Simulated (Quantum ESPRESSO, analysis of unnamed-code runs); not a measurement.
# LiCl (Fm-3m):H_i (+1), modes by finite differences (Quantum ESPRESSO)

Aim: the highest vibrational modes at H_i in LiCl (Fm-3m), charge +1, from forces under small displacements. Model: a cell of 32 host atoms with 1 H put in.

Method: Quantum ESPRESSO plane-wave DFT, PBE, GBRV 1.5 PBE potentials; relaxation and finite-displacement force constants of a defect supercell, in Quantum ESPRESSO 7.5.

## (1) The structure

The cell holds 33 atoms: 16 Li, 16 Cl and 1 H. Its edges and angles: a = 8.917 Å, b = 8.917 Å, c = 8.917 Å, α = 109.5°, β = 109.5°, γ = 109.5°. It derives from LiCl. Nearest the centre at fractional (0.500, 0.625, 0.625): H33 at 0.03 Å, Li12 at 1.28 Å, Cl27 at 1.29 Å, Cl24 at 2.86 Å, Cl29 at 2.88 Å, Li6 at 2.88 Å, Cl32 at 2.88 Å, Li15 at 2.89 Å. The cell carries charge +1.

The host's cell was relaxed beforehand at this level; the supercell's shortest repeat is 8.9 Å, and it is sampled at the zone centre.

## (2) Relaxation

Harmonic modes want a structure without forces; the start is slightly displaced and has no symmetry.

File pw.in:

```
&CONTROL
  calculation = 'relax'
  prefix = 'pwscf'
  outdir = './tmp'
  pseudo_dir = './pseudo'
  tprnfor = .true.
  disk_io = 'low'
  nstep = 90
  forc_conv_thr = 0.00047
  etot_conv_thr = 0.0001
/
&SYSTEM
  ibrav = 0
  nat = 33
  ntyp = 3
  ecutwfc = 45
  ecutrho = 360
  nbnd = 88
  occupations = 'smearing'
  smearing = 'fd'
  degauss = 0.00073499
  tot_charge = 1
  nosym = .true.
/
&ELECTRONS
  conv_thr = 3d-08
  electron_maxstep = 100
  mixing_beta = 0.5
/
&IONS
  ion_dynamics = 'bfgs'
/
ATOMIC_SPECIES
Li     6.9400 li_pbe_v1.4.uspp.F.UPF
Cl    35.4500 cl_pbe_v1.4.uspp.F.UPF
H      1.0080 h_pbe_v1.4.uspp.F.UPF
CELL_PARAMETERS angstrom
  -5.1480326619    5.1480326619    5.1480326619
   5.1480326619   -5.1480326619    5.1480326619
   5.1480326619    5.1480326619   -5.1480326619
ATOMIC_POSITIONS crystal
Li     0.0000358501   -0.0003975903    0.0004370247
Li    -0.0021070923    0.2472578286    0.7480401310
Li     0.0012354361    0.4993705417    0.5020401369
Li     0.0012335718    0.7496159874    0.2498096853
Li     0.2486018156    0.0001109585    0.7487980062
Li     0.2473749725    0.2503462790    0.4990546223
Li     0.2454381514    0.4945470075    0.2453514857
Li     0.2485486949    0.7500526996   -0.0021889978
Li     0.4960610817   -0.0034382192    0.4999560320
Li     0.5000944167    0.2493802721    0.2491445365
Li     0.4978784046    0.4963452230   -0.0029252277
Li     0.5003691176    0.7476451608    0.7503672200
Li     0.7504382103   -0.0008976081    0.2512410588
Li     0.7502538532    0.2499301867   -0.0000018033
Li     0.7520905515    0.5001948816    0.7483261825
Li     0.7514258894    0.7479198986    0.4989980221
Cl     0.0040248525    0.0001759740    0.5019798041
Cl     0.0009487204    0.2490929555    0.2483613556
Cl     0.0008980027    0.4996280626    0.0007198791
Cl     0.0011113862    0.7499877409    0.7530678275
Cl     0.2495104356    0.0004813592    0.2496209684
Cl     0.2488702030    0.2479845837   -0.0025735503
Cl     0.2497402321    0.4993811754    0.7529778160
Cl     0.2480397613    0.7459396205    0.4997847640
Cl     0.5016895698    0.0011565269   -0.0008165111
Cl     0.4989863274    0.2504674038    0.7505276634
Cl     0.5015960045    0.4990119230    0.5018550786
Cl     0.5003377290    0.7493816315    0.2500712535
Cl     0.7483601669   -0.0003042022    0.7480895352
Cl     0.7526503566    0.2503052243    0.5010526544
Cl     0.7504785976    0.4994696812    0.2509385684
Cl     0.7508420442    0.7523827190    0.0015249420
H      0.4980455776    0.6206588507    0.6236234068
K_POINTS gamma
```

Run with:

```
$ OMP_NUM_THREADS=1 mpirun -n 4 pw.x -in pw.in > pw.out
```

The log of the run:

```text
[shortened: banners, details of potentials and solvers, and blank lines are left out]
     gamma-point specific algorithms are used
     bravais-lattice index     =            0
     lattice parameter (alat)  =      16.8500  a.u.
     unit-cell volume          =    3682.8198 (a.u.)^3
     number of atoms/cell      =           33
     number of atomic types    =            3
     number of electrons       =       160.00
     number of Kohn-Sham states=           88
     kinetic-energy cutoff     =      45.0000  Ry
     charge density cutoff     =     360.0000  Ry
     scf convergence threshold =      3.0E-08
     mixing beta               =       0.5000
     number of iterations used =            8  plain     mixing
     energy convergence thresh.=      1.0E-04
     force convergence thresh. =      4.7E-04
     Exchange-correlation=  SLA  PW   PBX  PBC
                           (   1   4   3   4   0   0   0)
     nstep                     =           90
     crystal axes: (cart. coord. in units of alat)
               a(1) = (  -0.577350   0.577350   0.577350 )
               a(2) = (   0.577350  -0.577350   0.577350 )
               a(3) = (   0.577350   0.577350  -0.577350 )
     PseudoPot. # 1 for Li read from file:
     li_pbe_v1.4.uspp.F.UPF
     Pseudo is Ultrasoft, Zval =  3.0
     PseudoPot. # 2 for Cl read from file:
     cl_pbe_v1.4.uspp.F.UPF
     Pseudo is Ultrasoft + core correction, Zval =  7.0
[...]
PseudoPot. # 3 for H  read from file:
     h_pbe_v1.4.uspp.F.UPF
     Pseudo is Ultrasoft, Zval =  1.0
     atomic species   valence    mass     pseudopotential
     Li                3.00     6.94000     Li( 1.00)
     Cl                7.00    35.45000     Cl( 1.00)
     H                 1.00     1.00800     H ( 1.00)
     No symmetry found
     site n.     atom                  positions (alat units)
         1        Li     tau(   1) = (   0.0000021   0.0005026  -0.0004612  )
         2        Li     tau(   2) = (   0.5758521   0.2879103  -0.2903433  )
         3        Li     tau(   3) = (   0.5774514   0.0022546  -0.0008280  )
         4        Li     tau(   4) = (   0.5763065  -0.2878511   0.2892755  )
[...]
number of k points=     1  Fermi-Dirac smearing, width (Ry)=  0.0007
                       cart. coord. in units 2pi/alat
        k(    1) = (   0.0000000   0.0000000   0.0000000), wk =   2.0000000
     Dense  grid:   212414 G-vectors     FFT dimensions: ( 108, 108, 108)
     Smooth grid:    75099 G-vectors     FFT dimensions: (  72,  72,  72)
     starting charge     153.7880, renormalised to     160.0000
     Self-consistent Calculation
     iteration #  1     ecut=    45.00 Ry     beta= 0.50
     total energy              =    -769.64220266 Ry
     estimated scf accuracy    <       0.42628514 Ry
     iteration #  2     ecut=    45.00 Ry     beta= 0.50
     total energy              =    -769.68020944 Ry
     estimated scf accuracy    <       0.06236738 Ry
     iteration #  3     ecut=    45.00 Ry     beta= 0.50
     total energy              =    -769.68310245 Ry
     estimated scf accuracy    <       0.00896156 Ry
[...]
c_bands:  1 eigenvalues not converged
[...]
c_bands:  1 eigenvalues not converged
[...]
estimated scf accuracy    <       0.00002049 Ry
     iteration #  7     ecut=    45.00 Ry     beta= 0.50
     total energy              =    -769.68585828 Ry
     estimated scf accuracy    <       0.00000189 Ry
     iteration #  8     ecut=    45.00 Ry     beta= 0.50
     total energy              =    -769.68585924 Ry
     estimated scf accuracy    <       0.00000008 Ry
     iteration #  9     ecut=    45.00 Ry     beta= 0.50
     End of self-consistent calculation
          k = 0.0000 0.0000 0.0000 (  9375 PWs)   bands (ev):
   -43.2675 -42.3120 -42.0934 -42.0863 -42.0760 -42.0414 -41.6409 -41.6395
   -41.6384 -41.6070 -41.6064 -41.6044 -41.5836 -41.5673 -41.5588 -41.5536
   -15.8034 -11.5358 -11.1465 -11.1378 -11.0930 -11.0833 -11.0396 -11.0328
   -11.0320 -11.0012 -10.9509 -10.8470 -10.8397 -10.8234 -10.7815 -10.6817
[...]
the Fermi energy is     3.1223 ev
!    total energy              =    -769.68585938 Ry
     estimated scf accuracy    <       0.00000003 Ry
     smearing contrib. (-TS)   =       0.00000000 Ry
     internal energy E=F+TS    =    -769.68585938 Ry
     The total energy is F=E-TS. E is the sum of the following terms:
     one-electron contribution =    -173.59275315 Ry
     hartree contribution      =     123.90051407 Ry
     xc contribution           =    -207.03912356 Ry
     ewald contribution        =    -512.95449674 Ry
     convergence has been achieved in   9 iterations
     Forces acting on atoms (cartesian axes, Ry/au):
     atom    1 type  1   force =     0.00006679    0.00042614    0.00087772
     atom    2 type  1   force =     0.00033804    0.00051804   -0.00015634
     atom    3 type  1   force =    -0.00016697   -0.00157104   -0.00098008
     atom    4 type  1   force =    -0.00022646   -0.00029460   -0.00035044
[...]
Total force =     0.226783     Total SCF correction =     0.000494
     BFGS Geometry Optimization
     Energy error            =      5.1E-02 Ry
     Gradient error          =      1.8E-01 Ry/Bohr
     number of scf cycles    =   1
     number of bfgs steps    =   0
     energy             new  =    -769.6858593758 Ry
     new trust radius        =       0.1777191482 bohr
     new conv_thr            =       0.0000000300 Ry
ATOMIC_POSITIONS (crystal)
Li               0.0001028637       -0.0003490459        0.0004623596
Li              -0.0020885019        0.2472671675        0.7480841304
Li               0.0011043188        0.4993115882        0.5019508104
Li               0.0012004194        0.7495863368        0.2497829048
[...]
Self-consistent Calculation
[...]
k = 0.0000 0.0000 0.0000 (  9375 PWs)   bands (ev):
[...]
the Fermi energy is     3.3332 ev
!    total energy              =    -769.85010392 Ry
[...]
convergence has been achieved in   7 iterations
     Forces acting on atoms (cartesian axes, Ry/au):
[...]
Total force =     0.001918     Total SCF correction =     0.000018
[...]
number of scf cycles    =  86
     number of bfgs steps    =  85
     energy             old  =    -769.8500922147 Ry
     energy             new  =    -769.8501039246 Ry
     CASE: energy            _new < energy            _old
     new trust radius        =       0.0038501233 bohr
[...]
ATOMIC_POSITIONS (crystal)
[...]
Self-consistent Calculation
     iteration #  1     ecut=    45.00 Ry     beta= 0.50
     total energy              =    -769.85010952 Ry
     estimated scf accuracy    <       0.00000287 Ry
     iteration #  2     ecut=    45.00 Ry     beta= 0.50
     total energy              =    -769.85011027 Ry
     estimated scf accuracy    <       0.00000024 Ry
     iteration #  3     ecut=    45.00 Ry     beta= 0.50
     total energy              =    -769.85011036 Ry
     estimated scf accuracy    <       0.00000004 Ry
     iteration #  4     ecut=    45.00 Ry     beta= 0.50
     total energy              =    -769.85011037 Ry
     estimated scf accuracy    <          6.8E-09 Ry
     iteration #  5     ecut=    45.00 Ry     beta= 0.50
     total energy              =    -769.85011037 Ry
     estimated scf accuracy    <          1.2E-09 Ry
     iteration #  6     ecut=    45.00 Ry     beta= 0.50
     End of self-consistent calculation
          k = 0.0000 0.0000 0.0000 (  9375 PWs)   bands (ev):
   -41.9099 -41.9094 -41.8926 -41.8847 -41.8737 -41.8688 -41.8277 -41.8215
   -41.7418 -41.7385 -41.7305 -41.7277 -41.6993 -41.6969 -41.6964 -41.6945
   -12.8060 -11.8861 -11.6321 -11.3309 -11.3010 -11.2746 -11.2506 -11.1070
   -11.0273 -11.0214 -11.0142 -11.0112 -11.0008 -10.9924 -10.9141 -10.7763
[...]
the Fermi energy is     3.3341 ev
!    total energy              =    -769.85011037 Ry
     estimated scf accuracy    <          7.3E-11 Ry
     smearing contrib. (-TS)   =       0.00000000 Ry
     internal energy E=F+TS    =    -769.85011037 Ry
     The total energy is F=E-TS. E is the sum of the following terms:
     one-electron contribution =    -175.37431204 Ry
     hartree contribution      =     125.00686950 Ry
     xc contribution           =    -207.08371497 Ry
     ewald contribution        =    -512.39895287 Ry
     convergence has been achieved in   6 iterations
     Forces acting on atoms (cartesian axes, Ry/au):
     atom    1 type  1   force =    -0.00009694   -0.00014022   -0.00015625
     atom    2 type  1   force =    -0.00029339    0.00009821    0.00008795
     atom    3 type  1   force =     0.00005359    0.00002884   -0.00005175
     atom    4 type  1   force =    -0.00005493    0.00002504   -0.00011453
[...]
Total force =     0.001824     Total SCF correction =     0.000017
     Energy error            =      6.4E-06 Ry
     Gradient error          =      4.5E-04 Ry/Bohr
     bfgs converged in  87 scf cycles and  86 bfgs steps
     (criteria: energy <  1.0E-04 Ry, force <  4.7E-04 Ry/Bohr)
     End of BFGS Geometry Optimization
     Final energy             =    -769.8501103714 Ry
Begin final coordinates
ATOMIC_POSITIONS (crystal)
Li               0.0059740019        0.0050784733        0.0007192582
Li              -0.0116366283        0.2380557785        0.7492912057
Li              -0.0061959874        0.5026700277        0.4877349088
Li               0.0009846651        0.7481508924        0.2478469084
[...]
End final coordinates
   JOB DONE.
```

Run time: 14 min. Hardware: 4 MPI ranks of Arm Neoverse V2, shared host; peak memory 1.2 GiB.

Relaxation path (22 of 87):

| step | energy less that of the first step (eV) |
| --- | --- |
| 0 | 0.0000 |
| 4 | -1.5994 |
| 8 | -1.7001 |
| 12 | -1.7209 |
| 16 | -1.7310 |
| 20 | -1.7668 |
| 25 | -1.8116 |
| 29 | -1.9568 |
| 33 | -1.9946 |
| 37 | -2.0185 |
| 41 | -2.0405 |
| 45 | -2.0493 |
| 49 | -2.0666 |
| 53 | -2.0931 |
| 57 | -2.1621 |
| 61 | -2.1990 |
| 66 | -2.2214 |
| 70 | -2.2285 |
| 74 | -2.2314 |
| 78 | -2.2330 |
| 82 | -2.2340 |
| 86 | -2.2347 |

The atoms that moved most (Å):

| atom | dx | dy | dz | length |
| --- | --- | --- | --- | --- |
| H33 | -0.009 | -0.014 | -1.206 | 1.206 |
| Li12 | 0.293 | 0.034 | 0.313 | 0.430 |
| Li6 | -0.284 | 0.078 | -0.245 | 0.383 |
| Cl23 | -0.220 | -0.015 | 0.255 | 0.337 |
| Cl27 | 0.157 | -0.021 | -0.122 | 0.201 |
| Li16 | 0.032 | -0.014 | 0.157 | 0.161 |
| Li8 | 0.150 | 0.018 | 0.035 | 0.155 |
| Li3 | -0.018 | -0.129 | 0.052 | 0.140 |

Final coordinates:

```xyz
33
Lattice="-5.1480 5.1480 5.1480 5.1480 -5.1480 5.1480 5.1480 5.1480 -5.1480" Properties=species:S:1:pos:R:3 pbc="T T T"
Li   -0.0009    0.0083    0.0532
Li    5.1428    2.5720   -2.6918
Li    5.1305   -0.1088    0.0450
Li    5.1224   -2.5705    2.5807
Li    2.5696    5.1525   -2.5576
Li    2.3008    2.6318   -0.2515
Li    2.5759   -0.1147    2.6029
Li    2.7209   -2.5754    5.1868
Li   -0.0203    5.1506    0.0352
Li   -0.1402    2.5736    2.6051
Li   -0.0070    0.1064    5.1850
Li    5.4285    2.6234    2.8749
Li   -2.5633    5.1552    2.6087
Li   -2.5501    2.5791    5.2076
Li    2.5638    5.2560    2.6206
Li    2.5829    2.5733    5.3073
Cl    2.5897    2.5730   -2.5709
Cl    2.5593   -0.0305    0.0257
Cl    2.5242   -2.5766    2.6486
Cl    7.7005    0.0078    0.0224
Cl   -0.0196    2.5736    0.0511
Cl    0.0047   -0.0112    2.6205
Cl    4.9413    2.5761    0.2353
Cl    5.1500   -0.0294    2.6177
Cl   -2.5497    2.5756    2.5887
Cl    2.5549    5.1734    0.0215
Cl    2.7277    2.5757    2.4451
Cl    2.5541   -0.0114    5.1674
Cl   -0.0200    7.7230    0.0474
Cl    0.0043    5.1551    2.6228
Cl    0.0430    2.5702    5.1327
Cl    0.0054    0.0269    7.7699
H     3.8328    2.5649    1.3431
```

First to last step the energy falls by 2.235 eV; the largest move, 1.21 Å, is that of H33.

## (3) Displaced atoms

Forces at +u and −u give one row of force constants by a central difference; the threshold is tighter, since small differences of forces are read.

5 atoms, the light atom and those nearest to it (Li6, Li12, Cl23, Cl27 and H33) are moved by ±0.015 Å along x, y and z, one at a time: 30 runs. The first:

File pw.in:

```
&CONTROL
  calculation = 'scf'
  prefix = 'pwscf'
  outdir = './tmp'
  pseudo_dir = './pseudo'
  tprnfor = .true.
  disk_io = 'low'
/
&SYSTEM
  ibrav = 0
  nat = 33
  ntyp = 3
  ecutwfc = 45
  ecutrho = 360
  nbnd = 88
  occupations = 'smearing'
  smearing = 'fd'
  degauss = 0.00073499
  tot_charge = 1
  nosym = .true.
/
&ELECTRONS
  conv_thr = 7d-10
  electron_maxstep = 100
  mixing_beta = 0.5
  startingpot = 'file'
  startingwfc = 'file'
/
ATOMIC_SPECIES
Li     6.9400 li_pbe_v1.4.uspp.F.UPF
Cl    35.4500 cl_pbe_v1.4.uspp.F.UPF
H      1.0080 h_pbe_v1.4.uspp.F.UPF
CELL_PARAMETERS angstrom
  -5.1480326619    5.1480326619    5.1480326619
   5.1480326619   -5.1480326619    5.1480326619
   5.1480326619    5.1480326619   -5.1480326619
ATOMIC_POSITIONS crystal
Li     0.0059740019    0.0050784733    0.0007192582
Li    -0.0116366283    0.2380557785    0.7492912057
[... 9 atom lines left out ...]
Li     0.5340249174    0.8064617269    0.7820367208
[... 10 atom lines left out ...]
Cl     0.2730522736    0.5027739312    0.7301172077
Cl     0.2513868907    0.7544366796    0.4973396406
[... 2 atom lines left out ...]
Cl     0.4876478033    0.5024079760    0.5150943732
[... 4 atom lines left out ...]
Cl     0.7572579553    0.7551680869    0.0031384638
H      0.3795688815    0.5027149142    0.6213794317
K_POINTS gamma
```

The log of the run:

```text
[shortened: banners, details of potentials and solvers, and blank lines are left out]
[banner, memory and clock lines left out]
     gamma-point specific algorithms are used
     bravais-lattice index     =            0
     lattice parameter (alat)  =      16.8500  a.u.
     unit-cell volume          =    3682.8198 (a.u.)^3
     number of atoms/cell      =           33
     number of atomic types    =            3
     number of electrons       =       160.00
     number of Kohn-Sham states=           88
     kinetic-energy cutoff     =      45.0000  Ry
     charge density cutoff     =     360.0000  Ry
     scf convergence threshold =      7.0E-10
     mixing beta               =       0.5000
     number of iterations used =            8  plain     mixing
     Exchange-correlation=  SLA  PW   PBX  PBC
                           (   1   4   3   4   0   0   0)
     crystal axes: (cart. coord. in units of alat)
               a(1) = (  -0.577350   0.577350   0.577350 )
[...]
The initial density is read from file :
     ./tmp/pwscf.save/charge-density
     Self-consistent Calculation
     iteration #  1     ecut=    45.00 Ry     beta= 0.50
     total energy              =    -769.85047706 Ry
     estimated scf accuracy    <       0.00788486 Ry
     iteration #  2     ecut=    45.00 Ry     beta= 0.50
[...]
total energy              =    -769.85009195 Ry
     estimated scf accuracy    <          3.1E-09 Ry
     iteration #  9     ecut=    45.00 Ry     beta= 0.50
[...]
k = 0.0000 0.0000 0.0000 (  9375 PWs)   bands (ev):
   -41.9144 -41.9113 -41.8935 -41.8821 -41.8709 -41.8700 -41.8249 -41.8220
[...]
the Fermi energy is     3.3330 ev
!    total energy              =    -769.85009195 Ry
     estimated scf accuracy    <          1.5E-10 Ry
[...]
convergence has been achieved in   9 iterations
     Forces acting on atoms (cartesian axes, Ry/au):
     atom    1 type  1   force =    -0.00008251    0.00002277   -0.00016245
[...]
Total force =     0.002415     Total SCF correction =     0.000034
```

The job ended after 11 s (4 MPI ranks; peak memory 0.61 GiB).

Force on H33 when it is itself moved (eV/Å):

| move | Fx | Fy | Fz |
| --- | --- | --- | --- |
| −x | 0.0531 | 0.0044 | -0.0024 |
| +x | -0.0434 | 0.0044 | -0.0096 |
| −y | 0.0048 | 0.0321 | -0.0060 |
| +y | 0.0048 | -0.0231 | -0.0059 |
| −z | 0.0085 | 0.0044 | 0.0422 |
| +z | 0.0012 | 0.0044 | -0.0541 |

The 30 runs took 5.5 min together.

## (4) The modes

The force constants among the moved atoms are symmetrised, corrected on the diagonal by the sum over all atoms, weighted by the masses and diagonalised.

Frequencies (cm⁻¹): 72, 116, 116, 126, 129, 135, 150, 290, 295, 318, 334, 338, 711, 916, 975.

The highest, neighbours within 1.3 cm⁻¹ together:

| mode (cm⁻¹) | modes | mostly on | share |
| --- | --- | --- | --- |
| 975 | 1 | H33 | 0.98 |
| 916 | 1 | H33 | 0.95 |
| 711 | 1 | H33 | 0.98 |
| 338 | 1 | 2 Li atoms | 0.54 |
| 334 | 1 | 2 Cl atoms | 0.54 |
| 318 | 1 | 2 Li atoms | 1.00 |
| 295 | 1 | 2 Li atoms | 0.97 |
| 290 | 1 | 2 Li atoms | 0.96 |

With one mass changed (modes that lie mostly on that atom and can be followed):

| atom | new mass (u) | mode (cm⁻¹) | with the new mass (cm⁻¹) | old over new |
| --- | --- | --- | --- | --- |
| H33 | 2.014 | 975 | 698 | 1.398 |
| H33 | 2.014 | 916 | 665 | 1.378 |
| H33 | 2.014 | 711 | 508 | 1.399 |

## (5) Results

- atoms displaced: 5
- highest modes: 975, 916, 711, 338 cm⁻¹
- highest mode lies on: H33, share 0.98

In words: The highest mode lies at 975 cm⁻¹, with a share of 0.98 on H33. In the relaxed cell the nearest neighbours of H33 are Cl27 at 1.56 Å, Cl23 at 1.57 Å and Li6 at 2.21 Å. A mass of 2.01 u on H33 moves the 975 cm⁻¹ mode to 698 cm⁻¹, a ratio of 1.398 against 1.414 for the atom alone on a fixed wall. The host's spectrum isn't part of this session; modes inside it are discrete here only because the other atoms are held. The runs told in this session's steps took 20 min of wall time together, on 4 MPI ranks. Limits: harmonic modes at zero temperature, one cell at the zone centre, and PBE's own bond lengths, which move frequencies by a few per cent; hydrogen in a bridge or a short hydrogen bond is strongly anharmonic, and modes on the outer displaced atoms depend on the cut.

[Logs are printed without paths, hosts, clocks, repeated set-up lines and the standing remarks that a program may print on its own settings, such as how far it seeks lower states.]

[Hosts, paths, dates, database ids (printed as entryN), source tags and the programs' standing remarks are cut or masked in the printed files.]
